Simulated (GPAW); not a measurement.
# Calculated records

**WS2 (model structure) sheet: optical absorption**

The cell holds 3 atoms: 1 W and 2 S. Cell: a = 3.212 Å, b = 3.212 Å, c = 19.057 Å, α = 90.0°, β = 90.0°, γ = 60.0°. All Mo replaced by W in a single layer of MoS2. Vacuum lies along c.

```
W S
1.0
     3.21242    0.00000    0.00000
     1.60621    2.78204    0.00000
     0.00000    0.00000   19.05750
W S
1 2
Direct
  0.33333 0.33333 0.50000
  0.00000 0.00000 0.41732
  0.66667 0.66667 0.58268
```

```
method                    : DFT, PBE, plane-wave PAW (GPAW data sets), scalar-relativistic, RPA, optical limit (and 1 further level or step)
program                   : GPAW 26.7.0
settings of one run       : response mesh 24×24×1, line width 0.1 eV, carrier damping 0.2 eV, local field cutoff 50 eV, cutoff 500 eV, RPA kernel, geometry relaxed
cost                      : 2 runs, 3.6 min in all on 1 thread of Arm Neoverse V2, shared host (the runs of this entry)
notes                     : Values taken over the cell’s volume include its vacuum. In this version of GPAW the matrix elements of the optical limit are incomplete, which can lower ε − 1 by up to a tenth where first-row anions or d states rule, and shift it by more in d metals. GPAW’s carrier term has the form −ωp²/(ω + i·rate)², which damps like twice the rate and fails at low energy, so the curves leave the lowest energies out. The carriers’ damping of 0.2 eV is typed, not computed; it shapes the response at the lowest energies. The run has no spin polarisation; magnetic order or correlation, untested here, could change the spectrum. Spin-orbit coupling is left out although heavy atoms are present.
strongest absorbance peak : 6.68 eV
peak absorbance           : 17.2 %
```

At this level (PBE, RPA) the WS2 sheet is metallic or nearly so and absorbs 4.2 % of green light at normal incidence. In the base run the highest peak of the absorbance, the carriers’ rise at the lowest energies apart, is 17.2 % of normally incident light, at 6.68 eV (E ∥ x, up to 11 eV).

[Machine, clock and banner lines and Python warnings are left out of the logs.]

[Logs are printed without paths, hosts, clocks, repeated set-up lines and the standing remarks that a program may print on its own settings, such as how far it seeks lower states.]

[Hosts, paths, dates, database ids (printed as entryN), source tags and the programs' standing remarks are cut or masked in the printed files.]
